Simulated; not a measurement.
## P_O (+1) in a 80-atom cell of Al2O3 (R-3c)

One charge state (+1) of a substitutional impurity in Al2O3 (R-3c), run in a cell of 80 host atoms with 1 O taken out and 1 P put in.

Main program and level: unnamed code; plane-wave PAW DFT, PBEsol; relaxation and single points of a defect supercell at fixed charge in a uniform background.

## Step 1: Set-up

The cell holds 80 atoms: 32 Al, 47 O and 1 P. Its edges and angles: a = 10.278 Å, b = 10.278 Å, c = 10.278 Å, α = 55.3°, β = 55.3°, γ = 55.3°. It derives from Al2O3 (space group R-3c). Nearest the centre at fractional (0.625, 0.278, 0.472): P49 at 0.00 Å, Al2 at 1.86 Å, Al41 at 1.86 Å, Al53 at 1.97 Å, Al54 at 1.97 Å, O16 at 2.53 Å, O80 at 2.53 Å, O58 at 2.62 Å. The cell carries charge +1.

Known beforehand: the electronic dielectric constant, (3.29, 3.29, 3.26), and the static one, (9.66, 9.66, 11.75), from a response run on this crystal (DFPT, PBEsol) at that run's own cell.

The cell's shortest repeat is 9.5 Å.

Spin is on, and the cell's moment is fixed at 2 μB.

## Step 2: Geometry, PBEsol

Random displacements of about 0.05 Å break the site symmetry at the start, so that the relaxation can reach a distorted minimum if there is one. Forces are taken at one point at (¼, ¼, ¼). The cell holds 1 electron fewer than the neutral one, with a uniform background that keeps it neutral on the whole. The moment is locked at 2 μB to get this spin state; other moments, where tried, are runs of their own.

The input, qp1_M2.relax/input.yaml:

```yaml
crystal:
  lattice:
    - [4.77330533, 2.75586912, 8.67524507]
    - [-4.77330533, 2.75586912, 8.67524507]
    - [0.0, -5.51173823, 8.67524507]
  atoms:
    - { symbol: Al, position: [0.3239766, 0.3239766, 0.3239766] }
    - { symbol: Al, position: [0.4260234, 0.4260234, 0.4260234] }
    - { symbol: Al, position: [0.0739766, 0.0739766, 0.0739766] }
    - { symbol: Al, position: [0.1760234, 0.1760234, 0.1760234] }
    - { symbol: O, position: [0.22208415, 0.02791585, 0.375] }
    - { symbol: O, position: [0.47208415, 0.125, 0.27791585] }
    - { symbol: O, position: [0.02791585, 0.375, 0.22208415] }
    - { symbol: O, position: [0.375, 0.22208415, 0.02791585] }
    - { symbol: O, position: [0.125, 0.27791585, 0.47208415] }
    - { symbol: O, position: [0.27791585, 0.47208415, 0.125] }
    - { symbol: Al, position: [0.3239766, 0.3239766, 0.8239766] }
    - { symbol: Al, position: [0.4260234, 0.4260234, 0.9260234] }
    - { symbol: Al, position: [0.0739766, 0.0739766, 0.5739766] }
    - { symbol: Al, position: [0.1760234, 0.1760234, 0.6760234] }
    - { symbol: O, position: [0.22208415, 0.02791585, 0.875] }
    - { symbol: O, position: [0.47208415, 0.125, 0.77791585] }
    - { symbol: O, position: [0.02791585, 0.375, 0.72208415] }
    - { symbol: O, position: [0.375, 0.22208415, 0.52791585] }
    - { symbol: O, position: [0.125, 0.27791585, 0.97208415] }
    - { symbol: O, position: [0.27791585, 0.47208415, 0.625] }
    - { symbol: Al, position: [0.3239766, 0.8239766, 0.3239766] }
    - { symbol: Al, position: [0.4260234, 0.9260234, 0.4260234] }
    - { symbol: Al, position: [0.0739766, 0.5739766, 0.0739766] }
    - { symbol: Al, position: [0.1760234, 0.6760234, 0.1760234] }
    - { symbol: O, position: [0.22208415, 0.52791585, 0.375] }
    - { symbol: O, position: [0.47208415, 0.625, 0.27791585] }
    - { symbol: O, position: [0.02791585, 0.875, 0.22208415] }
    - { symbol: O, position: [0.375, 0.72208415, 0.02791585] }
    - { symbol: O, position: [0.125, 0.77791585, 0.47208415] }
    - { symbol: O, position: [0.27791585, 0.97208415, 0.125] }
    - { symbol: Al, position: [0.3239766, 0.8239766, 0.8239766] }
    - { symbol: Al, position: [0.4260234, 0.9260234, 0.9260234] }
    - { symbol: Al, position: [0.0739766, 0.5739766, 0.5739766] }
    - { symbol: Al, position: [0.1760234, 0.6760234, 0.6760234] }
    - { symbol: O, position: [0.22208415, 0.52791585, 0.875] }
    - { symbol: O, position: [0.47208415, 0.625, 0.77791585] }
    - { symbol: O, position: [0.02791585, 0.875, 0.72208415] }
    - { symbol: O, position: [0.375, 0.72208415, 0.52791585] }
    - { symbol: O, position: [0.125, 0.77791585, 0.97208415] }
    - { symbol: O, position: [0.27791585, 0.97208415, 0.625] }
    - { symbol: Al, position: [0.8239766, 0.3239766, 0.3239766] }
    - { symbol: Al, position: [0.9260234, 0.4260234, 0.4260234] }
    - { symbol: Al, position: [0.5739766, 0.0739766, 0.0739766] }
    - { symbol: Al, position: [0.6760234, 0.1760234, 0.1760234] }
    - { symbol: O, position: [0.72208415, 0.02791585, 0.375] }
    - { symbol: O, position: [0.97208415, 0.125, 0.27791585] }
    - { symbol: O, position: [0.52791585, 0.375, 0.22208415] }
    - { symbol: O, position: [0.875, 0.22208415, 0.02791585] }
    - { symbol: P, position: [0.625, 0.27791585, 0.47208415] }
    - { symbol: O, position: [0.77791585, 0.47208415, 0.125] }
    - { symbol: Al, position: [0.8239766, 0.3239766, 0.8239766] }
    - { symbol: Al, position: [0.9260234, 0.4260234, 0.9260234] }
    - { symbol: Al, position: [0.5739766, 0.0739766, 0.5739766] }
    - { symbol: Al, position: [0.6760234, 0.1760234, 0.6760234] }
    - { symbol: O, position: [0.72208415, 0.02791585, 0.875] }
    - { symbol: O, position: [0.97208415, 0.125, 0.77791585] }
    - { symbol: O, position: [0.52791585, 0.375, 0.72208415] }
    - { symbol: O, position: [0.875, 0.22208415, 0.52791585] }
    - { symbol: O, position: [0.625, 0.27791585, 0.97208415] }
    - { symbol: O, position: [0.77791585, 0.47208415, 0.625] }
    - { symbol: Al, position: [0.8239766, 0.8239766, 0.3239766] }
    - { symbol: Al, position: [0.9260234, 0.9260234, 0.4260234] }
    - { symbol: Al, position: [0.5739766, 0.5739766, 0.0739766] }
    - { symbol: Al, position: [0.6760234, 0.6760234, 0.1760234] }
    - { symbol: O, position: [0.72208415, 0.52791585, 0.375] }
    - { symbol: O, position: [0.97208415, 0.625, 0.27791585] }
    - { symbol: O, position: [0.52791585, 0.875, 0.22208415] }
    - { symbol: O, position: [0.875, 0.72208415, 0.02791585] }
    - { symbol: O, position: [0.625, 0.77791585, 0.47208415] }
    - { symbol: O, position: [0.77791585, 0.97208415, 0.125] }
    - { symbol: Al, position: [0.8239766, 0.8239766, 0.8239766] }
    - { symbol: Al, position: [0.9260234, 0.9260234, 0.9260234] }
    - { symbol: Al, position: [0.5739766, 0.5739766, 0.5739766] }
    - { symbol: Al, position: [0.6760234, 0.6760234, 0.6760234] }
    - { symbol: O, position: [0.72208415, 0.52791585, 0.875] }
    - { symbol: O, position: [0.97208415, 0.625, 0.77791585] }
    - { symbol: O, position: [0.52791585, 0.875, 0.72208415] }
    - { symbol: O, position: [0.875, 0.72208415, 0.52791585] }
    - { symbol: O, position: [0.625, 0.77791585, 0.97208415] }
    - { symbol: O, position: [0.77791585, 0.97208415, 0.625] }
  host:
    repeats: [2, 2, 2]
    atoms:
      - { symbol: Al, position: [0.6479532, 0.6479532, 0.6479532] }
      - { symbol: Al, position: [0.8520468, 0.8520468, 0.8520468] }
      # ... 8 more atoms of the perfect host
total_charge: 1
basis:
  ecutwfc: 420
  xc_grid: 2
hamiltonian:
  xc: pbesol
  pseudopotentials: { kind: paw, paw: { folder: soft_1 }, xc_functional: pbe }
kpoints:
  mp_grid: { grid: [1, 1, 1], shift: [0.25, 0.25, 0.25] }
magnetization:
  spin_polarized: true
  initial_magnetization: 2
  spin_locking: { lock_magnetization: hard }
scf:
  occupations: { method: fixed }
  max_iter: 100
output:
  forces: true
  charged_corrections:
    epsilon: [3.29, 3.29, 3.26]
    static_epsilon: [9.66, 9.66, 11.75]
    defect_position: [0.625, 0.277916, 0.472084]
relax:
  f_tol: 0.02
  max_steps: 80
  random_displacement: { amplitude: 0.05, seed: 4406 }
checkpoint:
  write: "../qp1_M2.relax.run"
  compress: false
  write_wavefunctions: true
  write_every: 100000
```

On the command line:

```
dft run input.yaml --threads 4 --pin off --max-ram 7536MiB --backend cpu --events-out ev --progress --plain --runs-dir out
```

Numbers of over 12 decimals in the logs are rounded to 6 here.

The log of the run:

```text
[... repeated set-up lines and file paths are left out, and long positions are rounded to six places ...]
Engine: dft, aarch64-unknown-linux-gnu
Pseudopotentials: kind: paw
Pseudopotential: Al, paw, valence charge 3, recommended cutoff 420 eV (normal), soft_1/Al.paw
Pseudopotential: O, paw, valence charge 6, recommended cutoff 420 eV (normal), soft_1/O.paw
Pseudopotential: P, paw, valence charge 5, recommended cutoff 420 eV (normal), soft_1/P.paw
Functional definition: PBEsol
  exchange = pbesol_x
  correlation = pbesol_c
Crystal: 80 atoms, lattice volume = 684.717 Å³
Basis set: ecut = 420 eV, 13355 PW (Γ), exchange–correlation on 144×144×144 points (8 copies of the dense FFT grid, shifted against one another)
Bands: 272, of which v1, the nominal top of the filled ones, is band 191 counted from 1 (190 counted from 0)
Symmetry: 1 space group operations
k-points: 1
Non-local potential: Al, projectors of the file, l = 0: 2, l = 1: 2, l = 2: 1
Non-local potential: O, projectors of the file, l = 0: 2, l = 1: 2, l = 2: 1
Non-local potential: P, projectors of the file, l = 0: 2, l = 1: 2, l = 2: 1
PAW form: soft (Blöchl's): semilocal exchange-correlation on the pseudo side does not see the compensation charge
PAW frozen core: Al, regenerated for the run's functional, and the local potential with it (the file was generated under x = pbe(κ = 0.804, μ = 0.219515), c = pbe(β = 0.066725))
PAW frozen core: O, regenerated for the run's functional, and the local potential with it (the file was generated under x = pbe(κ = 0.804, μ = 0.219515), c = pbe(β = 0.066725))
PAW frozen core: P, regenerated for the run's functional, and the local potential with it (the file was generated under x = pbe(κ = 0.804, μ = 0.219515), c = pbe(β = 0.066725))
PAW one-centre angular grid: Al, 110 points (default); XC on 64 Gauss nodes
PAW one-centre angular grid: O, 110 points (default); XC on 64 Gauss nodes
PAW one-centre angular grid: P, 110 points (default); XC on 64 Gauss nodes
Initial density: superposition of atomic densities (chi_scale 0.1, normalization cell, long waves kept (reshape's long-wave potential 0.42 eV rms))
Starting moments: Σ|m| = 2 μB on 80 of 80 sites
Initial wavefunctions: pseudopotential atomic-orbital guess
Functional: x = pbesol(κ = 0.804, μ = 0.123457), c = pbesol(β = 0.046)
SCF iter   1: F=—  HF=-44034.017722 eV  |F-HF|=—  |Δ(HF+E_count)|=         —  Δρ=6.02e-2 (↑6.02e-2 ↓5.84e-2)  dr2=1.07e2  dr2_m=2.23e-1  M=2.000 μB ∫|m|=2.009 μB  β_m=0.30  ethr=3.10e-3  ⟨swp⟩=6.0  Hψ=1704  notcnv=0  defer=152
preconditioner: auto → Resta (q_TF=auto, 2.475 Å⁻¹)  ε∞=3.4  [insulator: Δε(μ)=0.053 eV  Ē_g=17.922 eV  n_scr=174 (ndim 8)  ℏωp=27.7 eV  f_vac=0.000  ε∞_Penn≈3.4]
spin=Collinear: Resta preconditioning applied to the charge; magnetization (m = ρ↑ − ρ↓) channel mixes plain (no charge-response kernel on spin).
SCF iter   2: F=—  HF=-44012.172812 eV  |F-HF|=—  |Δ(HF+E_count)|=    2.18e1  Δρ=3.12e-2 (↑3.08e-2 ↓3.12e-2)  dr2=2.71e1  dr2_m=2.52e-1  M=2.000 μB ∫|m|=2.073 μB  β_m=0.43  ethr=3.10e-3  ⟨swp⟩=2.5  Hψ=925  notcnv=0  defer=156
SCF iter   3: F=—  HF=-44005.099992 eV  |F-HF|=—  |Δ(HF+E_count)|=    7.07e0  Δρ=1.53e-2 (↑1.48e-2 ↓1.53e-2)  dr2=4.04e0  dr2_m=4.14e-2  M=2.000 μB ∫|m|=2.059 μB  β_m=0.47  ethr=3.10e-3  ⟨swp⟩=2.5  Hψ=879  notcnv=0  defer=157
SCF iter   4: F=—  HF=-44004.502256 eV  |F-HF|=—  |Δ(HF+E_count)|=   5.98e-1  Δρ=7.57e-3 (↑7.08e-3 ↓7.57e-3)  dr2=7.78e-1  dr2_m=3.38e-2  M=2.000 μB ∫|m|=2.090 μB  β_m=0.58  ethr=1.06e-3  ⟨swp⟩=3.5  Hψ=763  notcnv=0  defer=158
SCF iter   5: F=—  HF=-44004.444583 eV  |F-HF|=—  |Δ(HF+E_count)|=   5.77e-2  Δρ=2.15e-3 (↑1.84e-3 ↓2.15e-3)  dr2=8.42e-2  dr2_m=1.86e-3  M=2.000 μB ∫|m|=2.094 μB  β_m=0.57  ethr=2.04e-4  ⟨swp⟩=3.0  Hψ=855  notcnv=0  defer=158
SCF iter   6: F=—  HF=-44004.438034 eV  |F-HF|=—  |Δ(HF+E_count)|=   6.55e-3  Δρ=9.50e-4 (↑5.59e-4 ↓9.50e-4)  dr2=1.78e-2  dr2_m=6.84e-4  M=2.000 μB ∫|m|=2.092 μB  β_m=0.58  ethr=2.21e-5  ⟨swp⟩=3.0  Hψ=667  notcnv=0  defer=158
SCF iter   7: F=—  HF=-44004.437413 eV  |F-HF|=—  |Δ(HF+E_count)|=   6.21e-4  Δρ=4.04e-4 (↑2.30e-4 ↓4.04e-4)  dr2=2.96e-3  dr2_m=1.97e-4  M=2.000 μB ∫|m|=2.090 μB  β_m=0.70  ethr=4.66e-6  ⟨swp⟩=2.5  Hψ=693  notcnv=0  defer=158
SCF iter   8: F=—  HF=-44004.438038 eV  |F-HF|=—  |Δ(HF+E_count)|=   6.26e-4  Δρ=2.32e-4 (↑1.39e-4 ↓2.32e-4)  dr2=8.61e-4  dr2_m=4.97e-5  M=2.000 μB ∫|m|=2.089 μB  β_m=0.67  ethr=7.74e-7  ⟨swp⟩=2.0  Hψ=778  notcnv=0  defer=158
SCF iter   9: F=—  HF=-44004.437969 eV  |F-HF|=—  |Δ(HF+E_count)|=   6.95e-5  Δρ=4.73e-5 (↑3.73e-5 ↓4.73e-5)  dr2=3.57e-5  dr2_m=3.38e-6  M=2.000 μB ∫|m|=2.089 μB  β_m=0.71  ethr=2.25e-7  ⟨swp⟩=2.0  Hψ=673  notcnv=0  defer=158
SCF iter  10: F=—  HF=-44004.437967 eV  |F-HF|=—  |Δ(HF+E_count)|=   1.94e-6  Δρ=2.53e-5 (↑2.13e-5 ↓2.53e-5)  dr2=1.08e-5  dr2_m=2.99e-7  M=2.000 μB ∫|m|=2.089 μB  β_m=0.64  ethr=2.62e-9  ⟨swp⟩=4.0  Hψ=1419  notcnv=0
SCF iter  11: F=-44004.437965 eV  HF=-44004.437965 eV  |F-HF|=4.65e-7  |Δ(HF+E_count)|=   1.91e-6  Δρ=7.02e-6 (↑5.53e-6 ↓7.02e-6)  dr2=9.41e-7  dr2_m=4.29e-8  M=2.000 μB ∫|m|=2.089 μB  ethr=2.62e-9  ⟨swp⟩=3.5  Hψ=1223  notcnv=0
SCF 1 converged in 11 iterations: F = -44004.437965 eV  dr2 = 9.41e-7
  greatest PAW one-centre occupation: 0.865 electrons in one spin orbital (limit 2), on the P atom at site 48 (counted from 0), in its partial waves of l = 0
relax step   1: F+E_penalty+E_count = -44004.43796458 eV  Δ(F+E_penalty+E_count) = +0.000e0 eV  max|allowed force component| = 1.031e1 eV/Å  Δτ_max = 0.0000 Å  (11 SCF iters, dr2 threshold 1.00e-5 eV, accepted)
[... the SCF cycles and remarks between the steps are left out from here to the last step ...]
relax step   2: F+E_penalty+E_count = -44009.88394635 eV  Δ(F+E_penalty+E_count) = -5.446e0 eV  max|allowed force component| = 3.449e0 eV/Å  Δτ_max = 0.1963 Å  (6 SCF iters, dr2 threshold 1.00e-4 eV, accepted)
relax step   3: F+E_penalty+E_count = -44011.49349148 eV  Δ(F+E_penalty+E_count) = -1.610e0 eV  max|allowed force component| = 8.061e-1 eV/Å  Δτ_max = 0.2000 Å  (6 SCF iters, dr2 threshold 1.00e-4 eV, accepted)
relax step   4: F+E_penalty+E_count = -44011.77488413 eV  Δ(F+E_penalty+E_count) = -2.814e-1 eV  max|allowed force component| = 2.182e-1 eV/Å  Δτ_max = 0.1247 Å  (6 SCF iters, dr2 threshold 4.06e-5 eV, accepted)
relax step   5: F+E_penalty+E_count = -44011.78880713 eV  Δ(F+E_penalty+E_count) = -1.392e-2 eV  max|allowed force component| = 1.015e-1 eV/Å  Δτ_max = 0.0247 Å  (6 SCF iters, dr2 threshold 2.97e-6 eV, accepted)
relax step   6: F+E_penalty+E_count = -44011.79049051 eV  Δ(F+E_penalty+E_count) = -1.683e-3 eV  max|allowed force component| = 1.595e-2 eV/Å  Δτ_max = 0.0107 Å  (6 SCF iters, dr2 threshold 7.55e-7 eV, accepted)
iter 1 solved again at ethr=7.42e-12 eV; its pass at ethr=3.10e-3 eV (dr2=2.83e-8 eV) is discarded
SCF iter   1: F=—  HF=-44011.790491 eV  |F-HF|=—  |Δ(HF+E_count)|=         —  Δρ=1.42e-6 (↑1.37e-6 ↓1.42e-6)  dr2=2.83e-8  dr2_m=2.67e-9  M=2.000 μB ∫|m|=2.078 μB  β_m=0.30  ethr=7.42e-12  ⟨swp⟩=1.0  Hψ=1236  notcnv=0  defer=156
iter 2 did not close the SCF: its close was put off for a magnetic moment that had not settled (scf_convergence_deferred on its scf_iter line)
SCF iter   2: F=-44011.790491 eV  HF=-44011.790491 eV  |F-HF|=8.22e-10  |Δ(HF+E_count)|=   1.09e-9  Δρ=8.60e-7 (↑8.40e-7 ↓8.60e-7)  dr2=9.73e-9  dr2_m=1.57e-9  M=2.000 μB ∫|m|=2.078 μB  β_m=0.48  ethr=7.40e-12  ⟨swp⟩=2.0  Hψ=934  notcnv=0
SCF iter   3: F=-44011.790491 eV  HF=-44011.790491 eV  |F-HF|=3.71e-10  |Δ(HF+E_count)|=   2.55e-9  Δρ=3.57e-7 (↑3.45e-7 ↓3.57e-7)  dr2=1.88e-9  dr2_m=3.17e-10  M=2.000 μB ∫|m|=2.078 μB  ethr=2.55e-12  ⟨swp⟩=1.0  Hψ=1230  notcnv=0
SCF 7 converged in 3 iterations: F = -44011.790491 eV  dr2 = 1.88e-9
relax step   7: F+E_penalty+E_count = -44011.79049052 eV  Δ(F+E_penalty+E_count) = -1.128e-8 eV  max|allowed force component| = 1.596e-2 eV/Å  Δτ_max = 0.0000 Å  (3 SCF iters, accepted)
NSCF: frozen V_eff on 1 k-points
the band table was solved once a step of the walk had ended and its energy, with any forces and stress, was formed, with the checks that follow a solve (2801 applications of the Hamiltonian). They found nothing against the state; [...]
SCF converged after 3 iterations
Magnetization: 2.0000 μB (192.0000 up, 190.0000 down)
Absolute magnetization: 2.0805 μB (∫|ρ↑−ρ↓|, with the PAW one-centre terms)
Spin contamination: 0.0038 ħ² per cell (⟨S²⟩ above its minimum at these occupations)
Per-site moments (μB) at R_I (Å): [(7.30524087355528e-5, 0.754222), (0.00181076, 0.727400), (-1.8607241858883107e-5, 0.765198), [... 77 left out ...]
Free energy (F): -44011.790491 eV
Harris-Foulkes:  -44011.790491 eV  (|F-HF|=3.71e-10)
Internal energy: -44011.790491 eV  (E = F + TS)
E sigma→0 (E₀):  -44011.790491 eV
Fermi energy:    9.443771 (↑ 9.443771, ↓ 9.034200) eV
--- Per-component energies (eV) ---
  E_band       = 517.818298
  E_kinetic    = 8996.721155
  E_local      = -15472.888111  (includes V_loc(G=0)·N_el)
  E_nonlocal   = 2812.496966
  E_hartree    = 5876.224989
  E_xc         = -4677.915436
  E_vxc        = -5379.785354  (∫ρ·V_xc dr)
  E_paw        = -22566.559790  (= ΣΔE_a)
  E_vpaw       = -2191.213434  (= ΣTr[D̂ρ^β])
  E_aug_tail   = 0.037209  (compensation charges beyond the density's cutoff)
  E_ewald      = -18982.224550
  E_core_change = 2.317078  (= ΣΔE_core)
  E_smearing   = -0.000000  (= −TS)
  E_closure    = 0.000000  (closes the sum)
  E_deformation_potential = 18.769688  (in the stress; not in F)
  Σ components = -44011.790491   (vs F -44011.790491, Δ=0.00e0)
--- Forces (eV/Å), atoms counted from 1 ---
  atom   1  Al    -0.00080741    -0.00073468     0.00622107
  atom   2  Al     0.00787875     0.00327288     0.00055469
  [... 13 atoms left out ...]
  atom  16  O     -0.00195661    -0.00862753     0.00172589
  [... 1 atom left out ...]
  atom  18  O     -0.00278434    -0.00326655    -0.00655130
  [... 22 atoms left out ...]
  atom  41  Al    -0.00186922    -0.00558213    -0.00143949
  [... 3 atoms left out ...]
  atom  45  O      0.00051285     0.00239474    -0.00263986
  [... 3 atoms left out ...]
  atom  49  P     -0.01064016     0.01595540     0.00131673
  [... 3 atoms left out ...]
  atom  53  Al     0.00338196    -0.00279035    -0.00118978
  atom  54  Al     0.00229982    -0.00229452     0.00150284
  [... 3 atoms left out ...]
  atom  58  O      0.00522581     0.00068311     0.00685709
  [... 21 atoms left out ...]
  atom  80  O      0.00836295    -0.00383922    -0.00123450
  max |Σ_I F_I| component: 1.10e-5 eV/Å
--- Charged-cell corrections in eV (Makov–Payne, q = +1.000 e, ε = [9.660, 9.660, 11.750]) ---
  F (periodic)     = -44011.790491  (uncorrected; the corrections below are reported, never added to it)
  E_corr1          = +0.228800  (monopole, q²α_M/2ε̄L, of the cell on which ε is isotropic)
  F Makov-Payne    = -44011.561691  (F + E_corr1; no measured alignment; for a localised charge, not one spread in a band: unchecked)
  no potential alignment in this run, which stands beside a crystal: run the host's input off dft write-host-input, and read the two finished runs by dft place-levels (neither reads a slab, a wire or a sheet, whose cell leaves a vacuum)
--- Band table (eV) ---
  k-point 0 ↑: bands = ["-11.4318", "-10.9211", "-10.5494", "-10.4782", [... 264 left out ...] "20.6040", "20.6358", "20.7409", "20.7582"]
  k-point 0 ↓: bands = ["-11.4165", "-10.9055", "-10.5396", "-10.4700", [... 264 left out ...] "20.6320", "20.6559", "20.7583", "20.7860"]
--- Relaxed structure (7 steps of the walk, 7 accepted, 0 SCFs on fresh bases) ---
  F+E_penalty+E_count = -44011.79049052 eV   max|allowed force component| = 1.596e-2 eV/Å
  atoms:
    - { symbol: Al, position: [0.321757, 0.319077, 0.322104] }
    - { symbol: Al, position: [0.382915, 0.452489, 0.422848] }
    [... 13 atoms left out ...]
    - { symbol: O, position: [0.473167, 0.123603, 0.775307] }
    [... 1 atom left out ...]
    - { symbol: O, position: [0.365003, 0.222517, 0.528083] }
    [... 22 atoms left out ...]
    - { symbol: Al, position: [0.868109, 0.326828, 0.297000] }
    [... 3 atoms left out ...]
    - { symbol: O, position: [0.717525, 0.031603, 0.378017] }
    [... 3 atoms left out ...]
    - { symbol: P, position: [0.625624, 0.303142, 0.446157] }
    [... 3 atoms left out ...]
    - { symbol: Al, position: [0.558485, 0.063557, 0.583555] }
    - { symbol: Al, position: [0.692457, 0.166040, 0.685996] }
    [... 3 atoms left out ...]
    - { symbol: O, position: [0.885968, 0.221509, 0.527035] }
    [... 21 atoms left out ...]
    - { symbol: O, position: [0.777873, 0.974276, 0.625917] }
```

Run time: 3.5 min. Hardware: 4 threads of Arm Neoverse N1, shared host; peak memory 2.3 GiB.

Step by step:

| step | energy less that of the first step (eV) | largest force component (eV/Å) |
| --- | --- | --- |
| 1 | 0.0000 | 10.3137 |
| 2 | -5.4460 | 3.4487 |
| 3 | -7.0555 | 0.8061 |
| 4 | -7.3369 | 0.2182 |
| 5 | -7.3508 | 0.1015 |
| 6 | -7.3525 | 0.0160 |
| 7 | -7.3525 | 0.0160 |

The atoms that moved most (Å, from the sites as typed, ahead of the random displacement, the mean shift of all atoms taken out):

```csv
atom,dx,dy,dz,length
Al41,0.195,0.273,0.173,0.378
Al2,-0.334,-0.033,-0.173,0.377
P49,-0.119,0.209,-0.001,0.241
Al53,-0.026,-0.129,-0.142,0.194
Al54,0.124,-0.042,0.142,0.193
O7,0.117,0.084,0.081,0.166
O25,-0.131,-0.060,-0.081,0.165
Al33,-0.109,-0.068,-0.012,0.129
```

The largest force component ends at 0.0160 eV/Å, within the tolerance of 0.02 eV/Å. The energy fell by 7.35 eV, counted from the randomly displaced start.

Neighbours of P49 at the end:

| atom | distance (Å) |
| --- | --- |
| Al41 | 2.131 |
| Al2 | 2.131 |
| Al53 | 2.325 |
| Al54 | 2.326 |
| O47 | 2.651 |
| O65 | 2.653 |
| O50 | 2.720 |
| O26 | 2.720 |
| O80 | 2.731 |
| O16 | 2.732 |
| O45 | 2.765 |
| O57 | 2.768 |

[end of part 1 of 2]

[Logs are printed without paths, hosts, clocks, repeated set-up lines and the standing remarks that a program may print on its own settings, such as how far it seeks lower states.]

[Hosts, paths, dates, database ids (printed as entryN), source tags and the programs' standing remarks are cut or masked in the printed files.]

[A defect's name tells the site on which it was built; relaxed atoms can leave that site.]

[For some hosts the program warned that the k-mesh of the response run may be too coarse for force constants and the static dielectric constant; such warnings are not shown here.]
